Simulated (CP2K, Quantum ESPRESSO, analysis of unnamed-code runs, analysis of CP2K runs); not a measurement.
# Rb_i (8-fold void) in RbCl (Fm-3m): how far do the levels depend on the basis and the functional? (CP2K), part 2 of 2

Question: at which Fermi levels does Rb_i (8-fold void) in RbCl (Fm-3m) change its charge, and how much of the answer depends on the basis and the functional? The model is a cell of 64 host atoms with 1 Rb put in.

CP2K 2026.2; CP2K Gaussian and plane waves DFT, PBEsol, SR-DZVP basis, GTH potentials; charged supercells in a uniform background, point-charge correction with alignment at far sites; energies and band edges count from a defect-free reference that was run again at each level.

So far. Step 2 (Band edges): The gap at this level is 4.72 eV.

## Step 3: Relaxing each charge state (continued)

Level of this step: CP2K Gaussian and plane waves DFT, PBEsol, SR-DZVP basis, GTH potentials; relaxation of all atoms of a defect supercell (CP2K).

Energies on the run's own zero. States near gap, by row:

```csv
spin,k,band,energy (eV),filled by count
up,0,257,-0.0927,1
up,0,258,-0.0289,1
up,0,259,-0.0288,1
up,0,260,-0.0281,1
up,0,261,4.579,1
up,0,262,5.801,0
up,0,263,5.881,0
up,0,264,5.884,0
up,0,265,5.889,0
down,0,256,-0.09,1
down,0,257,-0.0897,1
down,0,258,-0.0264,1
down,0,259,-0.0263,1
down,0,260,-0.0255,1
down,0,261,4.63,0
down,0,262,5.855,0
down,0,263,5.932,0
down,0,264,5.935,0
```

The states that were run, at the zone centre alone, on 1 thread of Arm Neoverse V1, shared host:

| charge | moment (μB) | outcome | structures computed | largest displacement of a host atom from its site (Å) | lowest empty less highest filled level (eV) |
| --- | --- | --- | --- | --- | --- |
| +1 | 0 | converged | 7 | 0.51 | 4.65 |
| −1 | 0 | converged | 7 | 0.53 | 1.22 |
| 0 | 1 | converged | 7 | 0.52 | 0.05 |

Against the host's sites the lattice moves most at charge −1 (0.53 Å); the smallest move among the states is 0.51 Å.

## Step 4: Corrections and levels

A charged cell interacts with its images and the background. The point-charge term, screened by the static dielectric constant, takes that out, and the potential far from the defect is aligned with the host's. Chemical potentials: Cl (Cl2 molecule) and Rb (bcc), run alike.

By state, in eV; the first energy still holds the atoms taken out or put in:

| charge | moment (μB) | energy over the host, electrons at the valence top | point-charge term | potential shift at far sites | its spread | correction |
| --- | --- | --- | --- | --- | --- | --- |
| −1 | 0 | -647.580 | 0.286 | 0.279 | 0.032 | 0.007 |
| 0 | 1 | -652.350 | 0.000 | - | - | 0.000 |
| +1 | 0 | -657.148 | 0.286 | 0.109 | 0.007 | 0.396 |

Potentials at atomic sites for charge −1, some of the atoms; distances and the model charge refer to the site on which the defect was built:

```
atom  distance from that site (Å)  potential less the host's (eV)  point-charge model (eV)
Cl31                        2.983                          -0.168                    0.343
Rb19                        3.392                          -0.351                    0.241
Rb50                        5.520                           0.248                   -0.011
 Rb2                        5.534                           0.232                   -0.012
Cl62                        5.549                           0.011                   -0.013
Cl37                        5.567                           0.015                   -0.014
Cl54                        7.201                           0.162                   -0.097
 Cl6                        7.222                           0.158                   -0.097
Rb35                        7.258                           0.166                   -0.098
 Rb9                        7.282                           0.165                   -0.099
Rb43                        8.593                           0.193                   -0.140
```

Over the charge states the far sites scatter by a standard deviation of up to 0.03 eV about the model once its mean shift is taken off, which is the uncertainty of the alignment.

Limit set by the element alone; other compounds of these elements are not counted. Chemical potentials from the elements' reference states: Cl 0.00 eV, Rb -4.05 eV. Formation energy by charge state (Cl-rich; gap 4.72 eV):

```
charge  at valence top (eV)  at conduction bottom (eV)  correction included (eV)
    +1                 1.48                       6.19                      0.40
     0                 5.88                       5.88                      0.00
    −1                10.66                       5.94                      0.01
```

```csv
Fermi level (eV),lowest formation energy (eV)
0.00,1.48
0.43,1.91
0.86,2.33
1.29,2.76
1.71,3.19
2.14,3.62
2.57,4.05
3.00,4.48
3.43,4.91
3.86,5.34
4.29,5.76
4.72,5.88
```

Limit set by the element alone; other compounds of these elements are not counted. Chemical potentials from the elements' reference states: Rb 0.00 eV, Cl -4.05 eV. Formation energy by charge state (Rb-rich; gap 4.72 eV):

```
charge  at valence top (eV)  at conduction bottom (eV)  correction included (eV)
    +1                -2.58                       2.14                      0.40
     0                 1.83                       1.83                      0.00
    −1                 6.60                       1.89                      0.01
```

```
Fermi level (eV)  lowest formation energy (eV)
            0.00                         -2.58
            0.43                         -2.15
            0.86                         -1.72
            1.29                         -1.29
            1.71                         -0.86
            2.14                         -0.43
            2.57                          0.00
            3.00                          0.43
            3.43                          0.85
            3.86                          1.28
            4.29                          1.71
            4.72                          1.83
```

So at this level: (+1/0) at 4.40 eV (4.80 without the correction) and (0/−1) at 4.78 eV (4.77 without the correction), in a gap of 4.72 eV. (0/−1) lies outside the gap, so the charge beyond is not the lowest at any Fermi level in the gap, within the error of the correction. Before or after the correction (+1/0) lies near a band edge or past it: the carrier may then sit in a band, where the correction doesn't apply, so this need not be the level of a bound state. At the zone centre alone a defect band is sampled at one point, which in cells of this size can move these levels by tenths of an eV or more.

## Step 5: CP2K, HSE06, UZH-DZVP, ADMM, Γ

PBEsol makes the gap too small and spreads bound carriers. HSE06 mixes in exact exchange, which the auxiliary density matrix method (ADMM) makes affordable here, with the basis and potentials made for hybrids (UZH-DZVP); a short PBE run supplies the starting orbitals and screens the integrals. The structures are kept, so only the electrons respond.

defect.inp

```
&GLOBAL
  PROJECT defect
  RUN_TYPE ENERGY
  PRINT_LEVEL LOW
&END GLOBAL
&FORCE_EVAL
  METHOD QS
  &DFT
    BASIS_SET_FILE_NAME BASIS_MOLOPT_UZH
    BASIS_SET_FILE_NAME BASIS_ADMM_UZH
    POTENTIAL_FILE_NAME POTENTIAL_UZH
    CHARGE 1
    &AUXILIARY_DENSITY_MATRIX_METHOD
      ADMM_TYPE ADMM2
      EXCH_CORRECTION_FUNC PBEX
    &END AUXILIARY_DENSITY_MATRIX_METHOD
    WFN_RESTART_FILE_NAME start-RESTART.wfn
    &MGRID
      CUTOFF 500
      REL_CUTOFF 45
      NGRIDS 5
    &END MGRID
    &QS
      METHOD GPW
      MIN_PAIR_LIST_RADIUS -1
      EPS_DEFAULT 1.0E-10
    &END QS
    &SCF
      SCF_GUESS RESTART
      EPS_SCF 1.0E-6
      MAX_SCF 16
      &OT ON
        MINIMIZER DIIS
        PRECONDITIONER FULL_SINGLE_INVERSE
        ENERGY_GAP 0.001
      &END OT
      &OUTER_SCF ON
        EPS_SCF 1.0E-6
        MAX_SCF 12
      &END OUTER_SCF
    &END SCF
    &XC
      &XC_FUNCTIONAL
        &HYB_GGA_XC_HSE06
        &END HYB_GGA_XC_HSE06
      &END XC_FUNCTIONAL
      &HF
        FRACTION 0.25
        &SCREENING
          EPS_SCHWARZ 1.0E-6
          SCREEN_ON_INITIAL_P T
        &END SCREENING
        &MEMORY
          MAX_MEMORY 1265
        &END MEMORY
        &INTERACTION_POTENTIAL
          POTENTIAL_TYPE SHORTRANGE
          OMEGA 0.11
        &END INTERACTION_POTENTIAL
      &END HF
    &END XC
    &PRINT
      &MULLIKEN ON
        &EACH
          QS_SCF 0
          GEO_OPT 0
          CELL_OPT 0
          MD 0
        &END EACH
        ADD_LAST NUMERIC
      &END MULLIKEN
      &MO_CUBES ON
        NHOMO 8
        NLUMO 5
        WRITE_CUBE F
        &EACH
          QS_SCF 0
          GEO_OPT 0
          CELL_OPT 0
          MD 0
        &END EACH
        ADD_LAST NUMERIC
      &END MO_CUBES
      &E_DENSITY_CUBE ON
        STRIDE 2 2 2
        &EACH
          QS_SCF 0
          GEO_OPT 0
          CELL_OPT 0
          MD 0
        &END EACH
        ADD_LAST NUMERIC
      &END E_DENSITY_CUBE
      &V_HARTREE_CUBE ON
        STRIDE 2 2 2
        &EACH
          QS_SCF 0
          GEO_OPT 0
          CELL_OPT 0
          MD 0
        &END EACH
        ADD_LAST NUMERIC
      &END V_HARTREE_CUBE
    &END PRINT
  &END DFT
  &SUBSYS
    &CELL
      A 13.2348292000 0.0000000000 0.0000000000
      B 0.0000000000 13.2348292000 0.0000000000
      C 0.0000000000 0.0000000000 13.2348292000
      PERIODIC XYZ
    &END CELL
    &COORD
      Rb  -0.0074290000 0.0007530000 -0.0044970000
      Rb  -0.0361860000 3.2972920000 3.2919080000
[... 5 atom lines left out ...]
      Cl  3.2575460000 3.2495270000 3.2465410000
[... 22 atom lines left out ...]
      Cl  3.2457660000 6.6833610000 6.6623220000
[... 14 atom lines left out ...]
      Cl  6.6828900000 3.2316730000 6.6841440000
[... 6 atom lines left out ...]
      Cl  6.6804890000 6.6938840000 3.2439390000
[... 3 atom lines left out ...]
      Rb  6.9000740000 6.9222360000 6.9067830000
[... 7 atom lines left out ...]
      Rb  4.9806410000 4.9608560000 4.9653550000
    &END COORD
    &KIND Rb
      BASIS_SET DZVP-MOLOPT-PBE0-GTH-q9
      POTENTIAL GTH-PBE0-q9
      BASIS_SET AUX_FIT admm-dz-q9
    &END KIND
    &KIND Cl
      BASIS_SET DZVP-MOLOPT-PBE0-GTH-q7
      POTENTIAL GTH-PBE0-q7
      BASIS_SET AUX_FIT admm-dz-q7
    &END KIND
    &PRINT
      &ATOMIC_COORDINATES ON
      &END ATOMIC_COORDINATES
      &CELL ON
      &END CELL
    &END PRINT
  &END SUBSYS
  &PRINT
    &FORCES ON
    &END FORCES
  &END PRINT
&END FORCE_EVAL
```

start.inp

```
&GLOBAL
  PROJECT start
  RUN_TYPE ENERGY
  PRINT_LEVEL LOW
&END GLOBAL
&FORCE_EVAL
  METHOD QS
  &DFT
    BASIS_SET_FILE_NAME BASIS_MOLOPT_UZH
    BASIS_SET_FILE_NAME BASIS_ADMM_UZH
    POTENTIAL_FILE_NAME POTENTIAL_UZH
    CHARGE 1
    &MGRID
      CUTOFF 500
      REL_CUTOFF 45
      NGRIDS 5
    &END MGRID
    &QS
      METHOD GPW
      EPS_DEFAULT 1.0E-10
    &END QS
    &SCF
      SCF_GUESS ATOMIC
      EPS_SCF 1.0E-4
      MAX_SCF 16
      &OT ON
        MINIMIZER DIIS
        PRECONDITIONER FULL_ALL
        ENERGY_GAP 0.001
      &END OT
      &OUTER_SCF ON
        EPS_SCF 1.0E-4
        MAX_SCF 12
      &END OUTER_SCF
    &END SCF
    &XC
      &XC_FUNCTIONAL PBE
      &END XC_FUNCTIONAL
    &END XC
    &PRINT
      &MULLIKEN ON
        &EACH
          QS_SCF 0
          GEO_OPT 0
          CELL_OPT 0
          MD 0
        &END EACH
        ADD_LAST NUMERIC
      &END MULLIKEN
      &MO_CUBES ON
        NHOMO 8
        NLUMO 5
        WRITE_CUBE F
        &EACH
          QS_SCF 0
          GEO_OPT 0
          CELL_OPT 0
          MD 0
        &END EACH
        ADD_LAST NUMERIC
      &END MO_CUBES
    &END PRINT
  &END DFT
  &SUBSYS
    &CELL
      A 13.2348292000 0.0000000000 0.0000000000
      B 0.0000000000 13.2348292000 0.0000000000
      C 0.0000000000 0.0000000000 13.2348292000
      PERIODIC XYZ
    &END CELL
    &COORD
      Rb  -0.0074290000 0.0007530000 -0.0044970000
      Rb  -0.0361860000 3.2972920000 3.2919080000
[... 5 atom lines left out ...]
      Cl  3.2575460000 3.2495270000 3.2465410000
[... 22 atom lines left out ...]
      Cl  3.2457660000 6.6833610000 6.6623220000
[... 14 atom lines left out ...]
      Cl  6.6828900000 3.2316730000 6.6841440000
[... 6 atom lines left out ...]
      Cl  6.6804890000 6.6938840000 3.2439390000
[... 3 atom lines left out ...]
      Rb  6.9000740000 6.9222360000 6.9067830000
[... 7 atom lines left out ...]
      Rb  4.9806410000 4.9608560000 4.9653550000
    &END COORD
    &KIND Rb
      BASIS_SET DZVP-MOLOPT-PBE0-GTH-q9
      POTENTIAL GTH-PBE0-q9
    &END KIND
    &KIND Cl
      BASIS_SET DZVP-MOLOPT-PBE0-GTH-q7
      POTENTIAL GTH-PBE0-q7
    &END KIND
    &PRINT
      &ATOMIC_COORDINATES ON
      &END ATOMIC_COORDINATES
      &CELL ON
      &END CELL
    &END PRINT
  &END SUBSYS
  &PRINT
    &FORCES ON
    &END FORCES
  &END PRINT
&END FORCE_EVAL
```

On the command line:

```bash
> OMP_NUM_THREADS=1 cp2k.psmp -i start.inp -o start.out
> OMP_NUM_THREADS=1 cp2k.psmp -i defect.inp -o defect.out
```

Numbers of over 12 decimals in the logs are rounded to 6 here.

Output:

```text
CP2K| version string:                                       CP2K version 2026.2
 CP2K| Input file name                                                defect.inp

[...]
GLOBAL| Basis set file name                                    BASIS_MOLOPT_UZH
 GLOBAL| Potential file name                                       POTENTIAL_UZH
[...]
GLOBAL| Project name                                                     defect
 GLOBAL| Run type                                                         ENERGY
[...]
GLOBAL| Total number of message passing processes                             1
 GLOBAL| Number of threads for this process                                    1
[...]
CELL| Volume [angstrom^3]:                                          2318.221999
 CELL| Vector a [angstrom]:      13.235     0.000     0.000   |a| =    13.234829
 CELL| Vector b [angstrom]:       0.000    13.235     0.000   |b| =    13.234829
 CELL| Vector c [angstrom]:       0.000     0.000    13.235   |c| =    13.234829
 CELL| Angle (b,c), alpha [degree]:                                    90.000000
 CELL| Angle (a,c), beta  [degree]:                                    90.000000
 CELL| Angle (a,b), gamma [degree]:                                    90.000000
 CELL| Numerically orthorhombic:                                             YES
 CELL| Periodicity                                                           XYZ

[...]
TOTAL NUMBERS AND MAXIMUM NUMBERS

  Total number of            - Atomic kinds:                                   2
                             - Atoms:                                         65
                             - Shell sets:                                    65
[...]
Hartree-Fock Exchange energy:                               -42.455778

  Total energy:                                             -1278.928504

  outer SCF iter =    1 RMS gradient =   0.43E-06 energy =      -1278.9285044884
  outer SCF loop converged in   1 iterations or    9 steps

 The electron density is written in Cube    file format to the file:

 defect-ELECTRON_DENSITY-1_0.cube

 !-----------------------------------------------------------------------------!
                     Mulliken Population Analysis

 #  Atom  Element  Kind  Atomic population                           Net charge
       1     Rb       1          8.253063                              0.746937
       2     Rb       1          8.252231                              0.747769
       3     Rb       1          8.252949                              0.747051
[...]
64     Cl       2          7.725004                             -0.725004
      65     Rb       1          8.520275                              0.479725
 # Total charge                            520.000000                  1.000000

 !-----------------------------------------------------------------------------!

  Eigenvalues of the occupied subspace spin            1
 ---------------------------------------------
      -1.01330271     -0.99704244     -0.99685707     -0.99647913
      -0.99587844     -0.97321516     -0.97304508     -0.97301069
      -0.97296090     -0.97292393     -0.97291616     -0.97288323
[...]
-0.03777553     -0.03553909     -0.03552972     -0.03550027
 Fermi Energy [eV] :   -0.966011

  Using OT eigensolver for additional unoccupied orbitals spin            1
  Lowest Eigenvalues of the unoccupied subspace spin            1
 -----------------------------------------------------
 OT| Eigensolver reached convergence in 119 iterations
       0.19157319      0.22322898      0.22335487      0.22891833
       0.23791613

 HOMO - LUMO gap [eV] :    6.178983

 ENERGY| Total FORCE_EVAL ( QS ) energy [hartree]          -1278.928504
```

By state, in eV; the first energy still holds the atoms taken out or put in:

| charge | moment (μB) | energy over the host, electrons at the valence top | point-charge term | potential shift at far sites | its spread | correction |
| --- | --- | --- | --- | --- | --- | --- |
| −1 | 0 | -646.517 | 0.286 | 0.280 | 0.030 | 0.006 |
| 0 | 1 | -652.752 | 0.000 | - | - | 0.000 |
| +1 | 0 | -659.027 | 0.286 | 0.115 | 0.008 | 0.402 |

Against the first level the gap goes from 4.72 to 6.25 eV, and the level that moves most, (+1/0), from 4.40 to 5.87 eV; counted from the conduction bottom it moves by 0.06 eV, so it follows the conduction band more closely, by this count alone (no common zero is set between the two levels of method). At charge 0, 20 % of the majority spin lies within 4 Å of the centre, against 15 % for an even spread, which points to a carrier spread as in a band; the levels next to it are then no levels of a bound state.

## Step 6: Side by side

Gap and levels in eV, each above its own valence top:

```
               level of method   gap  (+1/0)  (0/−1)           runs
      CP2K, PBEsol, SR-DZVP, Γ  4.72    4.40    4.78    relaxations
CP2K, HSE06, UZH-DZVP, ADMM, Γ  6.25    5.87    6.24  single points
```

Values below zero or above the gap of their row lie outside the gap.

## Step 7: Summary of results

| Item | Value |
| --- | --- |
| gap of the host (CP2K, PBEsol) | 4.72 eV |
| gap with HSE06 | 6.25 eV |
| level (plus 1/0), CP2K, PBEsol, SR-DZVP, Γ | 4.40 eV above the valence top, near a band edge before or after the correction |
| level (0/minus 1), CP2K, PBEsol, SR-DZVP, Γ | 4.78 eV above the valence top, near a band edge before or after the correction |
| level (plus 1/0), CP2K, HSE06, UZH-DZVP, ADMM, Γ | 5.87 eV above the valence top, near a band edge before or after the correction |
| level (0/minus 1), CP2K, HSE06, UZH-DZVP, ADMM, Γ | 6.24 eV above the valence top, near a band edge before or after the correction |

**Reading.** At the level trusted most (CP2K, HSE06, UZH-DZVP, ADMM, Γ) the charge changes at 5.87 eV (+1/0) and 6.24 eV (0/−1) above the valence top, in a gap of 6.25 eV. Without the point-charge correction (+1/0) and (0/−1) would lie near a band edge or past it, so the depth rests on a correction that holds for a bound carrier alone. At charge 0, 20 % of the majority spin on the atoms lies within 4 Å of the centre, against 15 % for an even spread over the atoms of the kind that holds most of it, so that carrier is spread as in a band, and the levels next to it are no levels of a bound state. (0/−1) lies within 0.15 eV of a band edge, so whether the charge beyond is stable at all is within the error of the correction. HSE06, with its own basis and potentials, opens the gap by 1.53 eV, and the levels move by 1.46 to 1.47 eV against the valence top; a relaxation under the hybrid, not done here, would move them further. (+1/0) reaches a band edge before or after the correction; the carrier may then sit in a band, where the point-charge correction doesn't apply and the value depends on how these k-points fill the band, which is not corrected here. CP2K warns that the screened exchange reaches further than half the cell and that total energies may suffer; neither this nor the small auxiliary basis was tested against a larger cell or plane waves, so the hybrid's gap and levels are rough. The formation energy turns negative for some Fermi levels (Rb-rich), which would push the Fermi level away from there. Only the charges −1, 0 and +1 were placed; others may be stable too. With its standard share of exact exchange, a screened hybrid still makes the gap of so wide-gap an insulator too small, which bears on the distance of the levels from both edges. Limits: sampling at the zone centre alone can move energies of charged and open-shell states by tenths of an eV or more in cells of this size; where a gas molecule sets a chemical potential or the host's formation energy, its binding is uncorrected.

[Logs are printed without paths, hosts, clocks, repeated set-up lines and the standing remarks that a program may print on its own settings, such as how far it seeks lower states.]

[Hosts, paths, dates, database ids (printed as entryN), source tags and the programs' standing remarks are cut or masked in the printed files.]

[For some hosts the program warned that the k-mesh of the response run may be too coarse for force constants and the static dielectric constant; such warnings are not shown here.]

[Charge tables in the logs are Mulliken or Hirshfeld populations, whose sizes and signs can differ; where basis functions stand at a vacancy, SIESTA counts their charge against the missing atom's valence.]

[In relaxation paths of CP2K, step 0 can be the structure after the first move, since the trajectory file begins there, and the last row can be the final structure solved once more.]

[This study's Quantum ESPRESSO runs used version 7.5.]
